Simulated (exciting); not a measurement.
Consider ZrO2, space group P2_1/c.

```xyz
12
Lattice="5.1487 0.0000 0.0000 0.0000 5.2023 0.0000 -0.8478 0.0000 5.2552" Properties=species:S:1:pos:R:3 pbc="T T T"
Zr    0.8210    2.3946    3.7259
Zr    3.0560    4.9958    4.1568
Zr    3.4799    2.8077    1.5293
Zr    1.2449    0.2065    1.0983
O    -0.3601    0.8766    4.4474
O     4.2372    3.4777    3.4353
O     4.6611    4.3257    0.8077
O     0.0637    1.7246    1.8199
O     1.4816    3.8710    5.1459
O     2.3954    1.2699    2.7369
O     2.8193    1.3313    0.1093
O     1.9055    3.9324    2.5183
```

Absorber: atom 1, with 2 O at 2.05 Å, 3 O at 2.15 Å, 1 O at 2.24 Å and 1 O at 2.27 Å (7-fold, site symmetry 1). Method: exciting, all-electron LAPW+lo, PBEsol, exchange and screened direct term (singlet BSE), 3×2×2 shifted k points, 67 conduction bands, |G+q| up to 3 bohr⁻¹ (2 in the exchange term), full RPA screening with nempty = 103, Lorentzian half width 0.79 eV.

Predict the Zr L₃ near-edge structure at this level.

Bound core exciton? Yes on this mesh: the first bright state (over 5 % of the brightest) lies at -3.25 eV from the Kohn–Sham onset. Maxima (height): -3.1 eV (1.00) and -1.1 eV (0.92).

Energy from the Kohn–Sham onset, core level to the lowest empty state found on the meshes used; Im ε in relative units:

```csv
E (eV),Im ε
-9.5,0.02
-9.0,0.03
-8.5,0.03
-8.0,0.04
-7.5,0.05
-7.0,0.06
-6.5,0.07
-6.0,0.09
-5.5,0.12
-5.0,0.18
-4.5,0.28
-4.0,0.48
-3.5,0.82
-3.0,1.00
-2.5,0.91
-2.0,0.88
-1.5,0.85
-1.0,0.92
-0.5,0.75
0.0,0.52
0.5,0.38
1.0,0.28
1.5,0.21
2.0,0.17
2.5,0.14
3.0,0.12
3.5,0.10
4.0,0.09
4.5,0.08
5.0,0.07
5.5,0.06
6.0,0.06
6.5,0.06
7.0,0.06
7.5,0.06
8.0,0.06
8.5,0.07
9.0,0.07
9.5,0.07
10.0,0.07
10.5,0.07
11.0,0.07
11.5,0.07
12.0,0.07
12.5,0.07
13.0,0.08
13.5,0.08
14.0,0.09
14.5,0.09
15.0,0.08
15.5,0.08
16.0,0.08
16.5,0.08
17.0,0.07
17.5,0.07
18.0,0.07
18.5,0.06
19.0,0.06
19.5,0.06
20.0,0.06
20.5,0.06
21.0,0.06
21.5,0.06
22.0,0.06
```

A mesh of 12 points doesn't converge binding energies, and fine structure above the first lines is partly noise of the mesh. Exchange and the short-range direct term aren't converged in the kernel cutoff. The zero comes from the shifted mesh, which comes near the band minimum without meeting it. The conduction states carry no spin here, so the exchange coupling to the spinor core hole is only partly held. This core level is treated alone, with no coupling to its spin–orbit partner. The structure is a published determination, not relaxed.

Wall times in the study that this comes from, which may hold more runs than are used here (exciting, PBEsol, LAPW, ZrO2, 12 atoms), on shared hosts:

| run | k-mesh | empty bands | hardware | runs | wall time |
| --- | --- | --- | --- | --- | --- |
| SCF | 3×3×3 | – | 2 MPI ranks of Arm Neoverse V1 | 3 | 6.2 to 7.3 min each |
| core-level BSE | 3×2×2 | 67 | 2 MPI ranks of Arm Neoverse V1 | 1 | 28 min |
| independent-particle core spectrum, from stored matrix elements | 3×2×2 | 67 | 2 threads of Arm Neoverse V1 | 1 | 3 s |
| core-level BSE without the direct term, from stored matrix elements | 3×2×2 | 67 | 2 threads of Arm Neoverse V1 | 1 | 34 s |
| core-level BSE, from stored matrix elements (altered settings) | 3×2×2 | 1 | 2 MPI ranks of Arm Neoverse V1 | 1 | 2.5 min |

Each time is that of one step. Some steps read the files of earlier runs, which need not all be listed here.

[Banner, clock and machine lines of the logs are left out without a mark of their own.]

[Logs are printed without paths, hosts, clocks, repeated set-up lines and the standing remarks that a program may print on its own settings, such as how far it seeks lower states.]

[Hosts, paths, dates, database ids (printed as entryN), source tags and the programs' standing remarks are cut or masked in the printed files.]
